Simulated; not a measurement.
## Predicting a coupling of CrN from a short series in U

How does one exchange coupling of CrN follow the Hubbard U? One row of the series is withheld as a test of the fit.

Calculated with an electronic-structure code; PBEsol with U = 3.5 eV on Cr d; plane-wave spin-polarised DFT, collinear, PAW, exchange couplings from one run's states; PAW set soft_1.

In doubt: warnings of the run leave room for a lower electronic state (in some of the runs), so energies may not be the lowest and differences between runs may mislead.

### Step 1. The starting structure

It takes space group R-3m (No. 166, trigonal). Conventional cell: a = 3.009 Å, b = 3.009 Å, c = 6.840 Å, α = 90.00°, β = 90.00°, γ = 120.00°. Nearest to Cr lie 6 N at 2.08 Å. Nearest to N lie 6 Cr at 2.08 Å. Farther neighbours and most contacts between anions are not listed.

### Step 2. The reference run

input.yaml

```yaml
crystal:
  lattice:
    - [1.5045756221, 0.8686671404, 4.560258068]
    - [-1.5045756221, 0.8686671404, 4.560258068]
    - [0.0, -1.7373342808, 4.560258068]
  atoms:
    - { symbol: Cr, position: [0.5, 0.5, 0.5], spin: 2.5 }
    - { symbol: Cr, position: [0.0, 0.0, 0.0], spin: -2.5 }
    - { symbol: "N", position: [0.749986, 0.749986, 0.749986] }
    - { symbol: "N", position: [0.250014, 0.250014, 0.250014] }
magnetization:
  spin_polarized: true
kpoints:
  mp_grid: { grid: [10, 10, 10] }
  band_path:
    path:
      - [0.0, 0.0, 0.0]
      - [0.5, 0.5, 0.5]
      - [0.8091432877, 0.1908567123, 0.5]
      - [0.5, -0.1908567123, 0.1908567123]
      - [0.5, 0.0, 0.0]
      - [0.0, 0.0, 0.0]
      - [0.3454283561, -0.3454283561, 0.0]
    npoints: 11
hamiltonian:
  xc: pbesol
  hubbard:
    sites: [{ species: Cr, l: d, u_eff: 3.5, starting_ns: occupation_matrices }]
    projectors: ortho-atomic
  pseudopotentials: { kind: paw, paw: { folder: soft_1 }, xc_functional: pbe }
scf:
  occupations: { method: fermi_dirac, width: 0.05 }
  lower_state_search: "off"
output:
  write_bands: true
  eigenstates:
    nscf_kmesh: { grid: [10, 10, 10] }
    top_band: c38
    exchange_couplings: { magnetic: [{ species: Cr }] }
checkpoint:
  read: ground.run
```

Launch:

```
$ dft run input.yaml --threads 4 --pin off --max-ram 8192MiB --backend cpu --events-out ev --progress --plain --runs-dir out
```

Numbers of over 12 decimals in the logs are rounded to 6 here.

The program printed:

```text
[...]
k-point 1 ↑: bands = [... 15 lower, 14.2686, 14.7977, 15.4593, 15.8227, 17.1576, 18.0362, 19.4482, 19.6536, ... 3 higher]
  k-point 2 ↑: bands = [... 15 lower, 13.4649, 14.4979, 15.2584, 15.7758, 17.6772, 18.9116, 19.3071, 19.9512, ... 3 higher]
  k-point 115 ↓: bands = [... 15 lower, 13.3173, 13.8490, 13.8490, 15.2958, 19.1834, 19.1834, 19.2795, 19.4016, ... 3 higher]
Occupation matrices written to <dir>
[key lines of the parts left out:]
SCF converged after 15 iterations
Magnetization: 0.0000 μB (19.0000 up, 19.0000 down)
Free energy (F): -7452.728686 eV
Fermi energy:    16.639516 eV
```

It took 6.4 min on 4 threads of Arm Neoverse V1, shared host; peak memory 1.2 GiB; 25 min of CPU time.

The state is antiferromagnetic, the couplings are taken by the formula for constrained moments, and E = −Σ J_ij e_i·e_j over ordered pairs of unit vectors. The series follows the Cr–Cr pairs at 2.87 Å that are the strongest in this run. The other runs read the same saved state with another U_eff and converge it again.

### Step 3. The series

| U (eV) | J (meV) | mean-field temperature (K) | largest moment (μB) | cheapest rotation on the mesh | gap |
| --- | --- | --- | --- | --- | --- |
| 0 | -18.35 | 894 | 2.13 | not negative | none |
| 1.75 | -15.81 | 922 | 2.37 | not negative | open |
| 2.62 | ? | ? | ? | ? | ? |
| 3.5 | -12.22 | 858 | 2.50 | not negative | open |
| 4.38 | -10.57 | 831 | 2.55 | not negative | open |
| 5.25 | -9.066 | 812 | 2.60 | not negative | open |

The cheapest rotation is the lowest energy of a small turn of the moments; a negative one marks a state that is not the lowest by its couplings. Wanted: J at U = 2.62 eV.

### Step 4. The fit

As a first guess: antiferromagnetic exchange by virtual hops, direct or through an anion, goes as t²/(U + Δ) in its simplest form, with a hopping t and an offset Δ that U does not change. Then 1/|J| is a straight line in U: 1/|J| = a + b U.

| x = U | y = 1/\|J\| | x − x̄ | y − ȳ | fit |
| --- | --- | --- | --- | --- |
| 0 | 0.05450 | -2.98 | -0.0264 | 0.04962 |
| 1.75 | 0.06325 | -1.23 | -0.0176 | 0.06801 |
| 3.5 | 0.08183 | 0.524 | 9.4e-4 | 0.08640 |
| 4.38 | 0.09461 | 1.40 | 0.0137 | 0.09565 |
| 5.25 | 0.1103 | 2.27 | 0.0294 | 0.1048 |

With x̄ = 2.976 and ȳ = 0.08090, least squares gives b = Σ(x − x̄)(y − ȳ)/Σ(x − x̄)² = 0.01051 and a = ȳ − b x̄ = 0.04962. At x = 2.62 the line gives y = 0.07716, so J = -13.0 meV.

### Step 5. Results

- J predicted by the fit: -13.0 meV
- J of the withheld run: -14.0 meV
- mean-field temperature of the withheld run: 890 K
- largest moment of the withheld run: 2.44 μB
- its cheapest rotation and gap: not negative, open

**Reading.** The fit predicts -13.0 meV, and the withheld run gave -14.0 meV: a miss of 7.5 %. The line holds the rows used within 10 % of J, so the simple law is only rough over this range. No offset Δ is read from this fit. A straight line in J itself holds these rows as well or better (within 3 %), so the series does not single out the hopping form.

What this leaves open: Temperatures are mean-field values for classical spins, which lie above the model's own transition. Against total energies, these couplings put the other orders at 104 meV («antiferro q=(0,1/2,1/2) +−−+», self-consistent 102), 113 meV («antiferro q=(1/2,1/2,1/2) +−+−», self-consistent 121), 129 meV («antiferro q=(0,1/2,1/2) +−+−», self-consistent 128) and 196 meV («ferro ++», self-consistent 236) a magnetic atom above «antiferro +−» (free energies at a smearing of 0.05 eV; pairs out to 9.3 Å, the last 1 Å of which moves the sums by up to 4.9 meV; q in fractions of the reciprocal vectors of the smallest cell). The cell is a computed entry of a database, at its computed volume; whether it is the phase that this substance takes at low temperature was not checked, so the results belong to this structure alone. The program's own search for lower states was off in the run that this rests on.

[Logs and program files are shortened in this print: banners, set-up blocks, solver, clock and traceback lines can be left out without a mark of their own.]

[Logs are printed without paths, hosts, clocks, repeated set-up lines and the standing remarks that a program may print on its own settings, such as how far it seeks lower states.]

[Hosts, paths, dates, database ids (printed as entryN), source tags and the programs' standing remarks are cut or masked in the printed files.]

[Where a cell is said to come from a database of computed structures, the database is the Materials Project.]
